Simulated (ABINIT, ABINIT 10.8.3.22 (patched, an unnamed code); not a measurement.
**A GW run on WN2 (P-6m2) in ABINIT, with inputs changed**

What do changed inputs do to GW on WN2 (P-6m2)?

Main program and level: ABINIT 10.8.3.22 (patched build); LDA and many-body steps on it, plane waves.

Report form: the programs' logs are mostly left out.

### Step 1. The starting structure

The structure is hexagonal, space group P-6m2 (No. 187). Conventional cell: a = 2.916 Å, b = 2.916 Å, c = 3.901 Å, α = 90.00°, β = 90.00°, γ = 120.00°. Nearest to W lie 6 N at 2.09 Å. Nearest to N lie 1 N at 1.42 Å and 3 W at 2.09 Å. Farther neighbours and most contacts between anions are not listed.

The cell and positions are those that the Materials Project relaxed with its own functionals (PBE, PBE+U or r2SCAN), kept fixed. Spin-orbit coupling is left out unless a step names it.

### Step 2. Screening, 3×3×4 mesh, 31 bands, screening to 114.3 eV

This step: ABINIT 10.8.3.22 (patched build); RPA screening on LDA, plane waves, norm-conserving pseudopotentials.

The RPA dielectric matrix is built and inverted for each q.

Input file run.abi:

```
acell 3*1.0 Angstrom
rprim 
  2.916411721865 -0.000000000017 0.000000000000
  -1.458205860918 2.525686639039 0.000000000000
  0.000000000000 0.000000000000 3.901108730000
ntypat 2
znucl 74 7
natom 3
typat 1 2 2
xred 
  0.666666666667 0.333333333333 0.500000000000
  0.000000000000 -0.000000000000 0.818249040000
  0.000000000000 -0.000000000000 0.181750960000
pp_dirpath "pseudos"
pseudos "W.upf, N.upf"
ecut 36
ngkpt 3 3 4
nshiftk 1
shiftk 0 0 0
kptopt 1
chksymbreak 0
istwfk *1
occopt 1
irdwfk 1
optdriver 3
nband 31
ecuteps 4.2
inclvkb 2
awtr 1
symchi 1
indata_prefix "in"
outdata_prefix "out"
tmpdata_prefix "tmp"
```

The run is started by

```sh
$ abinit run.abi > log
```

It took 8.2 s on 1 MPI rank of Arm Neoverse V1, shared host; peak memory 0.12 GiB.

Numbers from this step:

| Property | Result |
| --- | --- |
| ε∞ with local fields, on this mesh, along the program's q direction | 17.01 |
| the same without local fields | 18.56 |
| plasma frequency | 33.94 eV |
| plane waves in the screening matrix | 97 |

Local fields lower ε∞ by 8 %. On a Γ-centred mesh this coarse the value itself is usually too large, while a short band sum pulls it down.

### Step 3. Base

The self-energy is evaluated for the states that the input lists, and the levels follow from it, in one-shot runs by the linearised quasiparticle equation.

This step: G0W0 on LDA, plane waves, norm-conserving pseudopotentials.

run.abi, as its differences from that of step 2:

```diff
@@ -24,8 +24,19 @@
 irdwfk 1
-optdriver 3
+optdriver 4
 nband 31
+gwcalctyp 0
+ecutsigx 36
+symsigma 1
+nkptgw 3
+kptgw 
+  0.3333333333 0.3333333333 0.5000000000
+  0.3333333333 0.3333333333 0.0000000000
+  0.0000000000 0.0000000000 0.0000000000
+bdgw 
+  11 14
+  11 14
+  10 14
 ecuteps 4.2
-inclvkb 2
-awtr 1
-symchi 1
+irdscr 1
+ppmodel 1
 indata_prefix "in"
```

The run is started by

```sh
$ abinit run.abi > log
```

Run time: 4.9 s. Hardware: 1 MPI rank; peak memory 0.13 GiB.

Numbers from this step:

```
G0W0 gap on the points computed              : 1.753 eV
starting gap on the mesh                     : 1.260 eV
k of the valence top                         : 0.3333, 0.3333, 0.5
k of the conduction bottom                   : 0.3333, 0.3333, 0
Z at the valence top                         : 0.81
Z at the conduction bottom                   : 0.819
least direct G0W0 gap on the computed points : 2.063 eV
```

The gap on the mesh goes from 1.26 eV to 1.75 eV, a correction of +0.49 eV.

### Step 4. Scissors in G

run.abi, as its differences from that of step 3:

```diff
@@ -41,2 +41,3 @@
 ppmodel 1
+mbpt_sciss 1.0 eV
 indata_prefix "in"
```

The run is started by

```sh
$ abinit run.abi > log
```

Run time: 4.9 s. Hardware: 1 MPI rank; peak memory 0.13 GiB.

Numbers from this step:

* G0W0 gap on the points computed: 1.824 eV
* starting gap on the mesh: 1.260 eV
* k of the valence top: 0.3333, 0.3333, 0.5
* k of the conduction bottom: 0.3333, 0.3333, 0
* Z at the valence top: 0.813
* Z at the conduction bottom: 0.822
* least direct G0W0 gap on the computed points: 2.145 eV

### Step 5. Unknown plasmon-pole model

run.abi, as its differences from that of step 4:

```diff
@@ -40,4 +40,3 @@
 irdscr 1
-ppmodel 1
-mbpt_sciss 1.0 eV
+ppmodel 7
 indata_prefix "in"
```

The run is started by

```sh
$ abinit run.abi > log
```

Run time: 2 s. Hardware: 1 MPI rank; peak memory 0.13 GiB.

The run stopped with an error after 2 s.

The program's words: Wrong ppm%model: 7

The fault put into this input: unknown plasmon-pole model.

### Step 6. Side by side

Times are wall times on 1 MPI rank of Arm Neoverse V1, shared host, good to a factor of about two. A run's time includes the screening step that it read.

| run | mesh | bands | screening cutoff (eV) | DFT gap (eV) | gap on the mesh (eV) | direct (eV) | ε∞ used | time |
| --- | --- | --- | --- | --- | --- | --- | --- | --- |
| base | 3×3×4 | 31 | 114.3 | 1.260 | 1.753 | 2.063 | 17.01 | 13 s |
| scissors in G | 3×3×4 | 31 | 114.3 | 1.260 | 1.824 | 2.145 | 17.01 | 13 s |

### Step 7. Summary of results

```yaml
base: 1.753 eV
scissors_in_g: 1.824 eV
known_limits: not at the basis limit; no spin-orbit coupling; coarse k mesh
```

What this shows: Scissors in G: +0.071 eV against base (keys changed: mbpt_sciss). Bands and cutoff are finite, so the gap is not at the basis limit. The miss can reach some tenths of an eV and take either sign; the mesh is an error of its own. In the G0W0 runs levels were corrected at 3 k points alone, so a gap called «on the mesh» is the least over those, and an edge elsewhere would be missed. A denser mesh or path gives a starting gap of 1.18 eV: the GW mesh misses a band edge, so its gaps are not the fundamental one. The 3×3×4 mesh is coarse for this cell, which bears on the long-range parts of exchange and screening. The many-body steps are scalar-relativistic: spin-orbit coupling is not in them.

[Paths, hosts, dates, memory and timing lines, banners, echoed tables and standing remarks are left out of the program output.]

[Logs are printed without paths, hosts, clocks, repeated set-up lines and the standing remarks that a program may print on its own settings, such as how far it seeks lower states.]

[Runs of the session that timed out or met a known fault of the program may be left out.]

[Hosts, paths, dates, database ids (printed as entryN), source tags and the programs' standing remarks are cut or masked in the printed files.]

[G0W0 gaps are taken among the corrected bands and points alone; a level outside them can change the order at an edge.]

[Where the unnamed code stands beside ABINIT at settings called matched, ABINIT's density can come from a denser mesh and the files from another edition; pairs whose starting gaps differed by over 0.03 eV were left out, so agreement reads better than it is.]
